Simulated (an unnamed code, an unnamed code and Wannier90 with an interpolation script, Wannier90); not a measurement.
## G0W0 band structure of ZnCl2 (P4_2/nmc)

Wanted: quasiparticle gap and band widths of ZnCl2 (P4_2/nmc) over the whole zone.

Calculated with the unnamed code; LDA, Wannier functions and G0W0, plane waves, PAW.

Most raw output is cut from this account.

The database entry behind the starting cell has ideal inner coordinates that were not refined, so it need not match the best structure at ambient conditions.

### Step 1. The starting structure

Symmetry: P4_2/nmc, No. 137, tetragonal system. Conventional cell: a = 3.700 Å, b = 3.700 Å, c = 10.670 Å, α = 90.00°, β = 90.00°, γ = 90.00°. Nearest to Zn lie 4 Cl at 2.28 Å. Nearest to Cl lie 2 Zn at 2.28 Å. Farther neighbours and most contacts between anions are not listed.

The cell and positions come from the Crystallography Open Database and are kept as given unless a step says otherwise. The default PAW set here is soft_2. Its files were made with PBE.

### Step 2. LDA bands

The cheap functional maps the bands first; the places of the edges decide which points the dearer methods must see.

This step: DFT, LDA, plane waves, PAW.

input.yaml reads:

```yaml
crystal:
  lattice:
    - [3.7, 0.0, 0.0]
    - [0.0, 3.7, 0.0]
    - [0.0, 0.0, 10.67]
  atoms:
    - { symbol: Zn, position: [0.0, 0.0, 0.0] }
    - { symbol: Zn, position: [0.5, 0.5, 0.5] }
    - { symbol: Cl, position: [0.0, 0.5, 0.125] }
    - { symbol: Cl, position: [0.0, 0.5, 0.625] }
    - { symbol: Cl, position: [0.5, 0.0, 0.375] }
    - { symbol: Cl, position: [0.5, 0.0, 0.875] }
kpoints:
  mp_grid: { grid: [4, 4, 2] }
  band_path:
    path:
      - [[0.0, 0.0, 0.0], [0.0, 0.5, 0.0], [0.5, 0.5, 0.0], [0.0, 0.0, 0.0], [0.0, 0.0, 0.5], [0.0, 0.5, 0.5], [0.5, 0.5, 0.5], [0.0, 0.0, 0.5]]
      - [[0.0, 0.5, 0.0], [0.0, 0.5, 0.5]]
      - [[0.5, 0.5, 0.0], [0.5, 0.5, 0.5]]
    npoints: 10
hamiltonian:
  xc: lda
scf:
  occupations: { method: fermi_dirac, width: 0.02 }
  n_extra_bands: 77
output:
  eigenvalues: true
  forces: true
  stress: true
  fatbands: true
  write_density: true
  write_potential: true
  elf: true
  volumetric_format: npy
```

Started as:

```sh
$ dft run input.yaml --threads 4 --pin off --max-ram 18432MiB --backend cpu --events-out ev --progress --plain --runs-dir out
```

Run time: 21 s. Hardware: 4 threads of Arm Neoverse V1, shared host; peak memory 0.92 GiB; 82 s of CPU time.

This step gave:

| Item | Value |
| --- | --- |
| pressure | -2.722 GPa |
| filled bands | 26 |
| gap | 3.509 eV |
| valence top at | Γ |
| conduction bottom at | Γ |
| least direct gap | 3.509 eV |

The gap is direct, at Γ.

Electrostatic potential energy in the ac plane at fractional y = 0.000, with atoms of Zn and Cl within 0.2 Å of it. With pseudopotentials it is smooth inside the atoms' cores, unlike the true potential.

Ten even steps from '0' (-46 eV) to '9' (9 eV), each cell a mean:
```
11368888888531
55787422357765
88885100026888
99986200036899
99998755679999
99999999999999
99999999999999
99999999999999
99999999999999
99999999999999
99999999999999
99999999999999
99999888899999
99997522358999
99985100026999
99986200037999
99998755689999
99999999999999
99999999999999
99999999999999
99999999999999
77899999999887
33578999998743
01268999998420
```
Columns run along a (3.7 Å; values clipped at the 3rd and 97th percentile), rows up along c (10.7 Å). Atoms in or near the plane, at fractional coordinates: Zn at (0.00, 0.00), Cl at (0.50, 0.38), Cl at (0.50, 0.88).

Valence density in the ac plane at fractional y = 0.000, with atoms of Zn and Cl within 0.2 Å of it. It is the smooth field of the valence electrons, not physical close to the nuclei.

Ten steps, logarithmic in the rise over the least value, from '_' (0 e/Å³) to '@' (32 e/Å³), each cell a mean:
```
%%##==::....::::::....::==##
--::::::::----------::..::::
____..::----::..------....__
______..::----------::..____
________..::----::::..______
____________......__________
____________________________
____________________________
____________________________
____________________________
____________________________
____________________________
________....::::::....______
______..::----------::..____
______::------..------..____
______..------------::..____
________..::------::..______
____________......__________
____________________________
____________________________
____________________________
....____________________....
++==::..______________..--==
@@%%++::..__________..::++%%
```
Columns run along a (3.7 Å), rows up along c (10.7 Å). Atoms in or near the plane, at fractional coordinates: Zn at (0.00, 0.00), Cl at (0.50, 0.38), Cl at (0.50, 0.88).

### Step 3. Overlaps and projections on 8×8×4

This step: overlaps and projections of LDA states for Wannier90, plane waves, PAW.

input.yaml, the sections that differ from step 2:

```yaml
kpoints:
  mp_grid: { grid: [4, 4, 2] }
scf:
  occupations: { method: fixed }
  n_extra_bands: 77
output:
  wannier:
    kmesh: [8, 8, 4]
    projections: [{ species: Cl, l: p, shell: 3 }, { species: Zn, l: s, shell: 4 }]
    minimise: false
    seedname: w
    disentanglement: { window: [-2.92, 8.75], frozen_window: [-2.92, 5.7] }
# crystal, hamiltonian: as in step 2
```

Run time: 29 s. Hardware: 4 threads; peak memory 1.6 GiB; 1.8 min of CPU time.

### Step 4. Wannier functions by Wannier90 (Cl:3p Zn:4s) on 8×8×4

Localised functions give a small Hamiltonian that interpolates between mesh points at no cost.

This step: maximally localised Wannier functions from the overlaps of LDA states (plane waves, PAW).

w.win reads:

```
num_iter = 1200
conv_tol = 1.0e-8
conv_window = 5
dis_num_iter = 4000
dis_conv_tol = 1.0e-8
dis_mix_ratio = 0.7
write_hr = true
use_ws_distance = false
num_print_cycles = 50
! dft wannier90 interface
! projections by site (counted from 0) and shell: 2 3P, 3 3P, 4 3P, 5 3P, 0 4S, 1 4S
! states of the run's bands (counted from 1): 1-32
num_bands = 32
num_wann  = 14
dis_win_min = -2.92
dis_win_max = 8.75
dis_froz_min = -2.92
dis_froz_max = 5.7
guiding_centres = true

begin unit_cell_cart
Ang
                      3.7                      0.0                      0.0
                      0.0                      3.7                      0.0
                      0.0                      0.0                    10.67
end unit_cell_cart

begin atoms_frac
Zn                       0.0                      0.0                      0.0
Zn                       0.5                      0.5                      0.5
Cl                       0.0                      0.5                    0.125
Cl                       0.0                      0.5                    0.625
Cl                       0.5                      0.0                    0.375
Cl                       0.5                      0.0                    0.875
end atoms_frac

mp_grid = 8 8 4

[... the mesh's points ...]
```

Started as:

```sh
$ OMP_NUM_THREADS=1 mpirun -n 4 wannier90.x w > wannier90.x.log
```

This step gave:

| Quantity | Value |
| --- | --- |
| gauge-invariant spread | 31.18 Å² |
| diagonal spread | 0.1083 Å² |
| off-diagonal spread | 0.7935 Å² |
| total spread | 32.09 Å² |
| disentanglement steps | 31 |
| r.m.s. interpolation error | 5.93e-4 eV |
| r.m.s. error near the gap | 2.98e-4 eV |

Near the gap the model misses directly solved bands by 0.3 meV r.m.s. and by 8 meV at most in the window tested. This tests the starting bands, not the corrections carried with them.

Wannier functions, by row:

```
function  x (Å)  y (Å)  z (Å)  spread (Å²)  nearest atom  distance (Å)
       1      0   1.85  1.273        1.845           Cl3          0.06
       2      0   1.85  1.257        1.446           Cl3         0.077
       3      0   1.85  1.039        2.718           Cl3         0.295
       4      0   1.85  6.608        1.845           Cl4          0.06
       5      0   1.85  6.374        2.718           Cl4         0.295
       6      0   1.85  6.592        1.446           Cl4         0.077
       7   1.85      0  4.062        1.845           Cl5          0.06
       8   1.85      0  4.078        1.446           Cl5         0.077
       9   1.85      0  4.296        2.718           Cl5         0.295
      10   1.85      0  9.397        1.845           Cl6          0.06
      11   1.85      0  9.631        2.718           Cl6         0.295
      12   1.85      0  9.413        1.446           Cl6         0.077
      13      0      0      0        4.025           Zn1             0
      14   1.85   1.85  5.335        4.025           Zn2             0
```

Frozen up to 4.11 eV; above it the model need not follow the bands. Electronic bands along the path, in eV, zero at the valence-band top:

```
    point  band 23  band 24  band 25  band 26  band 27  band 28
        Γ    -0.32    -0.12     0.00     0.00     3.51     4.82
  halfway    -0.54    -0.51    -0.27    -0.05     4.62     5.07
        X    -0.57    -0.57    -0.19    -0.19     4.99     4.99
  halfway    -0.90    -0.90    -0.74    -0.74     6.00     6.00
        M    -1.55    -1.55    -1.09    -1.09     6.10     6.10
  halfway    -1.03    -0.70    -0.49    -0.36     5.66     5.80
        Γ    -0.32    -0.12     0.00     0.00     3.51     4.82
  halfway    -0.28    -0.28    -0.03    -0.03     3.70     4.63
        Z    -0.22    -0.22    -0.07    -0.07     4.17     4.17
  halfway    -0.44    -0.24    -0.23    -0.08     4.56     5.04
        R    -0.82    -0.82    -0.19    -0.19     5.05     5.05
  halfway    -1.01    -1.01    -0.70    -0.70     5.95     5.95
        A    -1.49    -1.49    -1.15    -1.15     6.15     6.15
  halfway    -0.76    -0.76    -0.45    -0.45     5.77     5.77
        Z    -0.22    -0.22    -0.07    -0.07     4.17     4.17
jump to X    -0.57    -0.57    -0.19    -0.19     4.99     4.99
  halfway    -0.66    -0.66    -0.19    -0.19     5.02     5.02
        R    -0.82    -0.82    -0.19    -0.19     5.05     5.05
jump to M    -1.55    -1.55    -1.09    -1.09     6.10     6.10
  halfway    -1.53    -1.53    -1.12    -1.12     6.12     6.12
        A    -1.49    -1.49    -1.15    -1.15     6.15     6.15
```

The same for Kohn-Sham, solved directly:

```
point  band 23  band 24  band 25  band 26  band 27  band 28
    Γ    -0.32    -0.12     0.00     0.00     3.51     4.82
    X    -0.57    -0.57    -0.19    -0.19     4.99     4.99
    M    -1.55    -1.55    -1.09    -1.09     5.99     5.99
    Γ    -0.32    -0.12     0.00     0.00     3.51     4.82
    Z    -0.22    -0.22    -0.07    -0.07     4.16     4.16
    R    -0.82    -0.82    -0.19    -0.19     5.05     5.05
    A    -1.49    -1.49    -1.15    -1.15     6.15     6.15
    Z    -0.22    -0.22    -0.07    -0.07     4.16     4.16
    X    -0.57    -0.57    -0.19    -0.19     4.99     4.99
    R    -0.82    -0.82    -0.19    -0.19     5.05     5.05
    M    -1.55    -1.55    -1.09    -1.09     5.99     5.99
    A    -1.49    -1.49    -1.15    -1.15     6.15     6.15
```

### Step 5. G0W0 at every point of the mesh: 4×4×2 mesh, 549 empty bands, screening to 140 eV

Now the one-shot GW correction: screening in the RPA, then the self-energy of the levels asked for.

This step: G0W0 on LDA, plane waves, PAW.

input.yaml, the sections that differ from step 3:

```yaml
scf:
  occupations: { method: fixed }
gw:
  n_empty_bands: 549
  ecut_chi: 140.0
  qp_bands: [v12, c1]
  screening: { model: contour_deformation }
# crystal, kpoints, hamiltonian: as in step 3
# output: removed
```

Started as:

```sh
$ dft run input.yaml --threads 4 --pin off --max-ram 18432MiB --backend cpu --events-out ev --progress --plain --runs-dir out
```

The job ended after 9.7 min (4 threads; peak memory 2.4 GiB; 38 min of CPU time).

This step gave:

```yaml
bands_summed: 575
rpa_eps_infinity_on_this_mesh_eigenvalues: 2.877, 3.333, 3.333
plane_waves_in_the_screening_matrix: 545
q_points_in_the_mesh: 32
g0w0_gap_on_the_mesh: 6.036 eV
k_of_the_valence_top: 0, 0, 0
k_of_the_conduction_bottom: 0, 0, 0
starting_gap_on_the_mesh: 3.509 eV
z_at_the_valence_top: 0.7760
z_at_the_conduction_bottom: 0.8252
least_direct_g0w0_gap_on_the_computed_points: 6.036 eV
```

The gap on the mesh goes from 3.51 eV to 6.04 eV, a correction of +2.53 eV. Between the two edge states, bare exchange in place of the xc potential would open the gap by 9.33 eV, and correlation takes back 6.81 eV.

### Step 6. Interpolating the corrections

A script adds the corrections, carried to the Wannier functions and back, to the LDA levels, along the path and on a 13×13×4 mesh.

```
G0W0 gap over the zone     : 6.036 eV
valence top at             : Γ
conduction bottom at       : Γ
starting gap over the zone : 3.509 eV
least direct G0W0 gap      : 6.036 eV
G0W0 gap on the mesh       : 6.036 eV
valence width, start       : 4.360 eV
valence width, G0W0        : 4.482 eV
gap by a rigid shift       : 6.036 eV
```

Levels solved directly plus the interpolated quasiparticle correction. Limits: finite bands, cutoff and mesh; d shell near the gap, gap tends to lie low; coarse k mesh. The quasiparticle bands at the labelled points (eV, zero at the valence-band top of each set):

```
    point  band 23  band 24  band 25  band 26  band 27
        Γ    -0.35    -0.07     0.00     0.00     6.04
  halfway    -0.56    -0.51    -0.31    -0.06     7.27
        X    -0.57    -0.57    -0.23    -0.23     7.68
  halfway    -0.95    -0.95    -0.80    -0.80     8.77
        M    -1.56    -1.56    -1.17    -1.17     8.77
  halfway    -1.03    -0.71    -0.52    -0.38     8.40
        Γ    -0.35    -0.07     0.00     0.00     6.04
  halfway    -0.30    -0.23    -0.03    -0.03     6.26
        Z    -0.24    -0.24    -0.08    -0.08     6.78
  halfway    -0.41    -0.26    -0.24    -0.10     7.21
        R    -0.85    -0.85    -0.23    -0.23     7.74
  halfway    -1.09    -1.09    -0.75    -0.75     8.72
        A    -1.66    -1.66    -1.23    -1.23     8.93
  halfway    -0.81    -0.81    -0.47    -0.47     8.52
        Z    -0.24    -0.24    -0.08    -0.08     6.78
jump to X    -0.57    -0.57    -0.23    -0.23     7.68
  halfway    -0.67    -0.67    -0.23    -0.23     7.71
        R    -0.85    -0.85    -0.23    -0.23     7.74
jump to M    -1.56    -1.56    -1.17    -1.17     8.77
  halfway    -1.59    -1.59    -1.20    -1.20     8.91
        A    -1.66    -1.66    -1.23    -1.23     8.93
```

The same for LDA:

```
point  band 23  band 24  band 25  band 26  band 27
    Γ    -0.32    -0.12     0.00     0.00     3.51
    X    -0.57    -0.57    -0.19    -0.19     4.99
    M    -1.55    -1.55    -1.09    -1.09     5.99
    Γ    -0.32    -0.12     0.00     0.00     3.51
    Z    -0.22    -0.22    -0.07    -0.07     4.16
    R    -0.82    -0.82    -0.19    -0.19     5.05
    A    -1.49    -1.49    -1.15    -1.15     6.15
    Z    -0.22    -0.22    -0.07    -0.07     4.16
    X    -0.57    -0.57    -0.19    -0.19     4.99
    R    -0.82    -0.82    -0.19    -0.19     5.05
    M    -1.55    -1.55    -1.09    -1.09     5.99
    A    -1.49    -1.49    -1.15    -1.15     6.15
```

Minima of the lowest conduction band, from levels solved directly at the displaced points, plus the interpolated correction; masses are left empty at degenerate points, on flat bands and where the interpolated correction rules the curvature; G0W0 masses are rough. Conduction valleys, by row:

```
point  k (reciprocal lattice)  valleys in the zone  G0W0 level above the valence top (eV)  LDA level above the valence top (eV)  G0W0 principal masses (m_e)  LDA principal masses (m_e)
    Γ       0.000 0.000 0.000                    1                                  6.036                                 3.509            0.312 0.312 0.345           0.342 0.342 0.395
```

Second differences of levels solved directly at the displaced points, plus the interpolated correction, at the quasiparticle band edges; no spin-orbit coupling; left empty where the band is flat or the interpolated correction rules the curvature. Effective masses, by row:

```
 carrier  point  Cartesian direction  band  LDA mass (m_e)  G0W0 mass (m_e)
    hole      Γ                  100    25           0.448            0.431
    hole      Γ                  010    25           0.448            0.431
    hole      Γ                  001    26           2.537            2.266
    hole      Γ                  001    25           2.537            2.266
    hole      Γ                  110    26            1.82            2.321
    hole      Γ                  110    25           0.572            0.507
    hole      Γ                  111    26           1.995            2.283
    hole      Γ                  111    25           0.771            0.684
electron      Γ                  100    27           0.341            0.311
electron      Γ                  010    27           0.341            0.311
electron      Γ                  001    27           0.395            0.344
electron      Γ                  110    27           0.341            0.311
electron      Γ                  111    27           0.357            0.321
```

The density of states has structure finer than the step of the table below, so its rows give means over 0.5 eV, whole bins alone (the curve runs from -5 to 6.6 eV). Peaks (eV: height): G0W0 -4.20: 4.56, -2.60: 6.61, -1.00: 10.1; LDA -4.10: 4.66, -2.50: 6.87, -0.90: 10.00, 6.10: 3.32.

Wannier model on a dense mesh, Gaussian width 0.15 eV. Limits: finite bands, cutoff and mesh; d shell near the gap, gap tends to lie low; coarse k mesh. Table of density of states by energy, zero at the valence-band top of each set; means over each step; values in states/eV/cell:

```
energy (eV)     G0W0      LDA
       -4.5     1.19    0.950
       -4.0     3.41     3.63
       -3.5     2.19     2.12
       -3.0     1.93     1.65
       -2.5     5.29     5.23
       -2.0     5.02     5.06
       -1.5     8.35     8.04
       -1.0     9.50     9.52
       -0.5     8.26     8.69
        0.0     2.86     3.12
        0.5  0.00522  0.00529
        1.0        0        0
        1.5        0        0
        2.0        0        0
        2.5        0        0
        3.0        0   1.1e-4
        3.5        0   0.0450
        4.0        0    0.244
        4.5        0    0.733
        5.0        0     2.17
        5.5   5.9e-5     2.03
        6.0   0.0305     2.51
```

Corrections by starting level (eV, on the run's own energy scale, so only their differences matter):

```
start  correction
-4.36       −1.36
-4.16       −1.46
-3.19       −1.51
-2.50       −1.50
-2.16       −1.43
-1.77       −1.41
-1.55       −1.62
-1.38       −1.49
-1.15       −1.47
-1.05       −1.45
-0.97       −1.50
-0.70       −1.48
-0.44       −1.40
-0.19       −1.47
 0.00       −1.43
 3.51       +1.10
 6.00       +1.44
```

### Step 7. What came out

```json
{"LDA gap": "3.51 eV", "G0W0 gap over the zone": "6.04 eV, direct", "least direct G0W0 gap, in the model": "6.04 eV", "GW settings": "4×4×2 mesh, 549 empty bands, screening to 140 eV", "known limits": "not at the basis limit; d shell near the gap, gap tends to lie low; coarse k mesh"}
```

**Reading.** The Wannier model follows the LDA bands to under 1 meV r.m.s. near the gap. The G0W0 gap over the zone is 6.04 eV, direct, from Γ to Γ; on the mesh alone it is 6.04 eV, nearly the same. The valence width in the model goes from 4.36 eV to 4.48 eV. At the band edge the lightest electron mass is 0.34 m_e at the start and 0.31 m_e in G0W0; the G0W0 masses rest on corrections from the 4×4×2 mesh alone and are rough. Bands and cutoff are finite, so the gap is not at the basis limit. The miss can reach some tenths of an eV and take either sign; the mesh is an error of its own. Above the frozen window of the model the interpolated levels need not meet the computed ones, even at points of the mesh. The 4×4×2 mesh is coarse for this cell (its supercell is 15 Å along the shortest edge). The RPA ε∞ on it, from the LDA start, is 2.88 and 3.33; such meshes misread the long-range screening, most where the gap is narrow. A d shell, filled or nearly so, lies near the gap. One-shot GW converges very slowly in bands there, not always from below, and on a semilocal start the gap tends to come out low; starts rich in exact exchange can overshoot instead.

[Paths, hosts, dates, memory and timing lines, banners, echoed tables and standing remarks are left out of the program output.]

[Logs are printed without paths, hosts, clocks, repeated set-up lines and the standing remarks that a program may print on its own settings, such as how far it seeks lower states.]

[Runs of the session that timed out or met a known fault of the program may be left out.]

[Hosts, paths, dates, database ids (printed as entryN), source tags and the programs' standing remarks are cut or masked in the printed files.]
